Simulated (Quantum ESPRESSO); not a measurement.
# GaP under biaxial strain, [111] free, part 2 of 3

How do the gap, the valleys and the masses of GaP change in a film strained to its substrate, grown along [111]? The cell was relaxed beforehand at this level; its volume lies 1.1 % under that of the starting entry.

Quantum ESPRESSO 7.5; DFT PBEsol, scalar-relativistic, plane waves, GBRV ultrasoft pseudopotentials.

So far, gap (eV): step 4 (band edges, strain +0 %) 1.45; step 6 (strain -0.005) 1.41; step 8 (strain 0.005) 1.42; step 10 (strain -0.01) 1.36.

### 12. Band edges, strain +1 %

Contents of bands.in:

```
 &control
  verbosity = 'high'
    calculation='bands',
    prefix='x',
    outdir='./tmp',
    pseudo_dir='./pseudo',
 /
 &system
  nbnd = 20
    ibrav=0,
    nat=2,
    ntyp=2,
    ecutwfc=45.0,
    ecutrho=270.0,
    occupations='smearing',
    smearing='gaussian',
    degauss=0.001,
 /
 &electrons
  diago_full_acc = .true.
  diago_thr_init = 1.0d-9
    conv_thr=1.0d-10,
    mixing_beta=0.7,
    electron_maxstep=100,
 /
 ATOMIC_SPECIES
 Ga     69.7230  Ga.upf
 P      30.9738  P.upf
CELL_PARAMETERS angstrom
    -0.026497166    2.715525144    2.715525144
     2.715525144   -0.026497166    2.715525144
     2.715525144    2.715525144   -0.026497166
ATOMIC_POSITIONS crystal
 Ga     0.000681589   0.000681589   0.000681589
 P      0.749318411   0.749318411   0.749318411
K_POINTS crystal
 212
   0.000266160 -0.432851568 -0.432851568 1
   0.000097474 -0.415563998 -0.415563998 1
   0.017553730 -0.433020254 -0.415563998 1
   0.017553730 -0.415563998 -0.433020254 1
   0.012371039 -0.420746689 -0.408403252 1
  -0.012077277 -0.420508131 -0.432851568 1
   0.012371039 -0.408403252 -0.420746689 1
  -0.012077277 -0.432851568 -0.420508131 1
      [... 204 more points cut here ...]
```

Launch:

```bash
$ OMP_NUM_THREADS=1 mpirun -n 3 pw.x -nk 3 -in bands.in > bands.out
```

It took 23 s on 3 MPI ranks of Intel Xeon at 2.80GHz (Skylake/Cascade Lake), shared host; peak memory 0.13 GiB; 68 s of CPU time.

Principal masses from central differences at 0.008 and 0.03 1/Å; none where several bands meet, where no mass tensor could be fitted or where the gap at the point is too small for a parabola; 0.04 and 0.08 1/Å away from Γ, extrapolated to zero step, since the plane-wave count jumps with k. Band extrema:

```
      band            point       k1       k2       k3  valleys in the zone  degeneracy  E - E_VBM (eV)  direct gap there (eV)  m1 (m_e)  m2 (m_e)  m3 (m_e)  DOS mass of one valley (m_e)  conductivity mass (m_e)  non-parabolicity (1/eV)
conduction  (0,-0.43,-0.43)  3.00e-4  -0.4329  -0.4329                    6           1            1.39                  4.024     0.186     0.292      1.22                         0.404                    0.312                        -
conduction    (0.5,0.5,0.5)      0.5      0.5      0.5                    1           1           1.354                  2.619      0.13      0.13      1.75                         0.309                    0.187                        -
conduction        (0,0,0.5)        0        0      0.5                    3           1           1.546                  2.686      0.13     0.134       1.8                         0.315                    0.191                        -
   valence                Γ        0        0        0                    1           1               0                  1.627    0.0818     0.844     0.844                         0.388                    0.206                      9.1
```

The gap is 1.354 eV, -92 meV against the first member of the series.

### 13. Cell, strain -1.5 %

The cell differs from the one that the last finished run ended in (α 60.6 → 59.0°, β 60.6 → 59.0°, γ 60.6 → 59.0°; other edges change by under 0.2 %).

Contents of relax.in:

```
 &control
    calculation='relax',
    prefix='x',
    outdir='./tmp',
    pseudo_dir='./pseudo',
    tprnfor=.true.,
    tstress=.true.,
    forc_conv_thr=1.5d-04,
    etot_conv_thr=1.0d-06,
    nstep=40,
 /
 &system
    ibrav=0,
    nat=2,
    ntyp=2,
    ecutwfc=45.0,
    ecutrho=270.0,
    occupations='smearing',
    smearing='gaussian',
    degauss=0.001,
 /
 &electrons
    conv_thr=1.0d-10,
    mixing_beta=0.7,
    electron_maxstep=100,
 /
 &ions
 /
ATOMIC_SPECIES
 Ga     69.7230  Ga.upf
 P      30.9738  P.upf
CELL_PARAMETERS angstrom
     0.040005906    2.714156377    2.714156377
     2.714156377    0.040005906    2.714156377
     2.714156377    2.714156377    0.040005906
ATOMIC_POSITIONS crystal
 Ga     0.000000000   0.000000000   0.000000000
 P      0.750000000   0.750000000   0.750000000
K_POINTS automatic
 8 8 8 0 0 0
```

Launch:

```bash
$ OMP_NUM_THREADS=1 mpirun -n 3 pw.x -nk 3 -in relax.in > relax.out
```

The job ended after 33 s (3 MPI ranks; peak memory 0.13 GiB).

With a free strain of +0.71 %, built into this cell, the stress on the free axis is gone.

### 14. Band edges, strain -1.5 %

Contents of bands.in:

```
 &control
  verbosity = 'high'
    calculation='bands',
    prefix='x',
    outdir='./tmp',
    pseudo_dir='./pseudo',
 /
 &system
  nbnd = 20
    ibrav=0,
    nat=2,
    ntyp=2,
    ecutwfc=45.0,
    ecutrho=270.0,
    occupations='smearing',
    smearing='gaussian',
    degauss=0.001,
 /
 &electrons
  diago_full_acc = .true.
  diago_thr_init = 1.0d-9
    conv_thr=1.0d-10,
    mixing_beta=0.7,
    electron_maxstep=100,
 /
 ATOMIC_SPECIES
 Ga     69.7230  Ga.upf
 P      30.9738  P.upf
CELL_PARAMETERS angstrom
     0.040005906    2.714156377    2.714156377
     2.714156377    0.040005906    2.714156377
     2.714156377    2.714156377    0.040005906
ATOMIC_POSITIONS crystal
 Ga    -0.001097528  -0.001097528  -0.001097528
 P      0.751097528   0.751097528   0.751097528
K_POINTS crystal
 212
   0.000407500 -0.443889678 -0.443889678 1
   0.000662185 -0.426610822 -0.426610822 1
   0.017686356 -0.443634993 -0.426610822 1
   0.017686356 -0.426610822 -0.443634993 1
   0.012805586 -0.431491592 -0.419453685 1
  -0.011630407 -0.431851772 -0.443889678 1
   0.012805586 -0.419453685 -0.431491592 1
  -0.011630407 -0.443889678 -0.431851772 1
      [... 204 more points cut here ...]
```

Launch:

```bash
$ OMP_NUM_THREADS=1 mpirun -n 3 pw.x -nk 3 -in bands.in > bands.out
```

The job ended after 26 s (3 MPI ranks; peak memory 0.13 GiB).

Principal masses from central differences at 0.008 and 0.03 1/Å; none where several bands meet, where no mass tensor could be fitted or where the gap at the point is too small for a parabola; 0.04 and 0.08 1/Å away from Γ, extrapolated to zero step, since the plane-wave count jumps with k. Band extrema:

```
      band            point       k1       k2       k3  valleys in the zone  degeneracy  E - E_VBM (eV)  direct gap there (eV)  m1 (m_e)  m2 (m_e)  m3 (m_e)  DOS mass of one valley (m_e)  conductivity mass (m_e)  non-parabolicity (1/eV)
conduction  (0,-0.44,-0.44)  4.00e-4  -0.4439  -0.4439                    6           1           1.309                  4.057     0.167     0.359      1.68                         0.465                     0.32                        -
conduction    (0.5,0.5,0.5)      0.5      0.5      0.5                    1           1           1.852                  2.981     0.137     0.137      1.87                         0.327                    0.198                        -
conduction        (0,0,0.5)        0        0      0.5                    3           1           1.541                  2.768     0.129     0.137       1.8                         0.317                    0.193                        -
   valence                Γ        0        0        0                    1           2               0                  1.923         -         -         -                             -                        -                        -
```

The gap is 1.309 eV, -137 meV against the first member of the series.

### 15. Cell, strain +1.5 %

The cell differs from the one that the last finished run ended in (α 59.0 → 61.0°, β 59.0 → 61.0°, γ 59.0 → 61.0°; other edges change by under 0.2 %).

relax.in, as its differences from that of step 13:

```diff
@@ -32,5 +32,5 @@
 CELL_PARAMETERS angstrom
-     0.040005906    2.714156377    2.714156377
-     2.714156377    0.040005906    2.714156377
-     2.714156377    2.714156377    0.040005906
+    -0.039685713    2.715910965    2.715910965
+     2.715910965   -0.039685713    2.715910965
+     2.715910965    2.715910965   -0.039685713
 ATOMIC_POSITIONS crystal
```

Launch:

```bash
$ OMP_NUM_THREADS=1 mpirun -n 3 pw.x -nk 3 -in relax.in > relax.out
```

It took 39 s on 3 MPI ranks; peak memory 0.13 GiB.

With a free strain of -0.69 %, built into this cell, the stress on the free axis is gone.

### 16. Band edges, strain +1.5 %

Contents of bands.in:

```
 &control
  verbosity = 'high'
    calculation='bands',
    prefix='x',
    outdir='./tmp',
    pseudo_dir='./pseudo',
 /
 &system
  nbnd = 20
    ibrav=0,
    nat=2,
    ntyp=2,
    ecutwfc=45.0,
    ecutrho=270.0,
    occupations='smearing',
    smearing='gaussian',
    degauss=0.001,
 /
 &electrons
  diago_full_acc = .true.
  diago_thr_init = 1.0d-9
    conv_thr=1.0d-10,
    mixing_beta=0.7,
    electron_maxstep=100,
 /
 ATOMIC_SPECIES
 Ga     69.7230  Ga.upf
 P      30.9738  P.upf
CELL_PARAMETERS angstrom
    -0.039685713    2.715910965    2.715910965
     2.715910965   -0.039685713    2.715910965
     2.715910965    2.715910965   -0.039685713
ATOMIC_POSITIONS crystal
 Ga     0.001009652   0.001009652   0.001009652
 P      0.748990348   0.748990348   0.748990348
K_POINTS crystal
 212
   0.000758997 -0.437713234 -0.437713234 1
   0.000506350 -0.420423208 -0.420423208 1
   0.018049023 -0.437965881 -0.420423208 1
   0.018049023 -0.420423208 -0.437965881 1
   0.012806243 -0.425665988 -0.413261445 1
  -0.011645546 -0.425308691 -0.437713234 1
   0.012806243 -0.413261445 -0.425665988 1
  -0.011645546 -0.437713234 -0.425308691 1
      [... 204 more points cut here ...]
```

Launch:

```bash
$ OMP_NUM_THREADS=1 mpirun -n 3 pw.x -nk 3 -in bands.in > bands.out
```

Elapsed: 28 s, on 3 MPI ranks; peak memory 0.13 GiB.

Principal masses from central differences at 0.008 and 0.03 1/Å; none where several bands meet, where no mass tensor could be fitted or where the gap at the point is too small for a parabola; 0.04 and 0.08 1/Å away from Γ, extrapolated to zero step, since the plane-wave count jumps with k. Band extrema:

```
      band            point       k1       k2       k3  valleys in the zone  degeneracy  E - E_VBM (eV)  direct gap there (eV)  m1 (m_e)  m2 (m_e)  m3 (m_e)  DOS mass of one valley (m_e)  conductivity mass (m_e)  non-parabolicity (1/eV)
conduction  (0,-0.44,-0.44)  8.00e-4  -0.4377  -0.4377                    6           1           1.358                  3.979     0.172     0.349      1.42                          0.44                     0.32                        -
conduction    (0.5,0.5,0.5)      0.5      0.5      0.5                    1           1            1.23                  2.549     0.128     0.128      1.73                         0.305                    0.185                        -
conduction        (0,0,0.5)        0        0      0.5                    3           1           1.514                  2.648     0.128     0.135      1.81                         0.315                    0.191                        -
   valence                Γ        0        0        0                    1           1               0                  1.523    0.0815     0.825     0.825                         0.381                    0.204                      6.9
```

The gap is 1.230 eV, -216 meV against the first member of the series.

### 17. Cell, strain -2 %

The cell differs from the one that the last finished run ended in (α 61.0 → 58.7°, β 61.0 → 58.7°, γ 61.0 → 58.7°; other edges change by under 0.2 %).

relax.in, as its differences from that of step 15:

```diff
@@ -32,5 +32,5 @@
 CELL_PARAMETERS angstrom
-    -0.039685713    2.715910965    2.715910965
-     2.715910965   -0.039685713    2.715910965
-     2.715910965    2.715910965   -0.039685713
+     0.053594694    2.714170797    2.714170797
+     2.714170797    0.053594694    2.714170797
+     2.714170797    2.714170797    0.053594694
 ATOMIC_POSITIONS crystal
```

Launch:

```bash
$ OMP_NUM_THREADS=1 mpirun -n 3 pw.x -nk 3 -in relax.in > relax.out
```

Wall time 34 s (3 MPI ranks); peak memory 0.13 GiB.

With a free strain of +0.96 %, built into this cell, the stress on the free axis is gone.

### 18. Band edges, strain -2 %

Contents of bands.in:

```
 &control
  verbosity = 'high'
    calculation='bands',
    prefix='x',
    outdir='./tmp',
    pseudo_dir='./pseudo',
 /
 &system
  nbnd = 20
    ibrav=0,
    nat=2,
    ntyp=2,
    ecutwfc=45.0,
    ecutrho=270.0,
    occupations='smearing',
    smearing='gaussian',
    degauss=0.001,
 /
 &electrons
  diago_full_acc = .true.
  diago_thr_init = 1.0d-9
    conv_thr=1.0d-10,
    mixing_beta=0.7,
    electron_maxstep=100,
 /
 ATOMIC_SPECIES
 Ga     69.7230  Ga.upf
 P      30.9738  P.upf
CELL_PARAMETERS angstrom
     0.053594694    2.714170797    2.714170797
     2.714170797    0.053594694    2.714170797
     2.714170797    2.714170797    0.053594694
ATOMIC_POSITIONS crystal
 Ga    -0.001488297  -0.001488297  -0.001488297
 P      0.751488297   0.751488297   0.751488297
K_POINTS crystal
 212
   0.000495051 -0.456823897 -0.456823897 1
   0.000836246 -0.439544949 -0.439544949 1
   0.017773999 -0.456482703 -0.439544949 1
   0.017773999 -0.439544949 -0.456482703 1
   0.012954373 -0.444364575 -0.432387775 1
  -0.011481749 -0.444847097 -0.456823897 1
   0.012954373 -0.432387775 -0.444364575 1
  -0.011481749 -0.456823897 -0.444847097 1
      [... 204 more points cut here ...]
```

Launch:

```bash
$ OMP_NUM_THREADS=1 mpirun -n 3 pw.x -nk 3 -in bands.in > bands.out
```

Run time: 22 s. Hardware: 3 MPI ranks; peak memory 0.13 GiB; 64 s of CPU time.

Principal masses from central differences at 0.008 and 0.03 1/Å; none where several bands meet, where no mass tensor could be fitted or where the gap at the point is too small for a parabola; 0.04 and 0.08 1/Å away from Γ, extrapolated to zero step, since the plane-wave count jumps with k. Band extrema:

```
      band            point       k1       k2       k3  valleys in the zone  degeneracy  E - E_VBM (eV)  direct gap there (eV)  m1 (m_e)  m2 (m_e)  m3 (m_e)  DOS mass of one valley (m_e)  conductivity mass (m_e)  non-parabolicity (1/eV)
conduction  (0,-0.46,-0.46)  5.00e-4  -0.4568  -0.4568                    6           1           1.244                  4.032     0.153     0.478      2.81                          0.59                    0.334                        -
conduction    (0.5,0.5,0.5)      0.5      0.5      0.5                    1           1           1.932                  3.055     0.138     0.138       1.9                         0.331                      0.2                        -
conduction        (0,0,0.5)        0        0      0.5                    3           1           1.509                  2.764     0.128     0.139       1.8                         0.318                    0.193                        -
   valence                Γ        0        0        0                    1           2               0                  1.927         -         -         -                             -                        -                        -
```

The gap is 1.244 eV, -203 meV against the first member of the series.

### 19. Cell, strain +2 %

The cell differs from the one that the last finished run ended in (α 58.7 → 61.3°, β 58.7 → 61.3°, γ 58.7 → 61.3°; other edges change by under 0.2 %).

relax.in, as its differences from that of step 17:

```diff
@@ -32,5 +32,5 @@
 CELL_PARAMETERS angstrom
-     0.053594694    2.714170797    2.714170797
-     2.714170797    0.053594694    2.714170797
-     2.714170797    2.714170797    0.053594694
+    -0.052734175    2.716436870    2.716436870
+     2.716436870   -0.052734175    2.716436870
+     2.716436870    2.716436870   -0.052734175
 ATOMIC_POSITIONS crystal
```

Launch:

```bash
$ OMP_NUM_THREADS=1 mpirun -n 3 pw.x -nk 3 -in relax.in > relax.out
```

Elapsed: 35 s, on 3 MPI ranks; peak memory 0.13 GiB.

With a free strain of -0.91 %, built into this cell, the stress on the free axis is gone.

[end of part 2 of 3]

[Launcher and loader lines and one remark on files are left out of these logs.]

[Logs are printed without paths, hosts, clocks, repeated set-up lines and the standing remarks that a program may print on its own settings, such as how far it seeks lower states.]

[Hosts, paths, dates, database ids (printed as entryN), source tags and the programs' standing remarks are cut or masked in the printed files.]
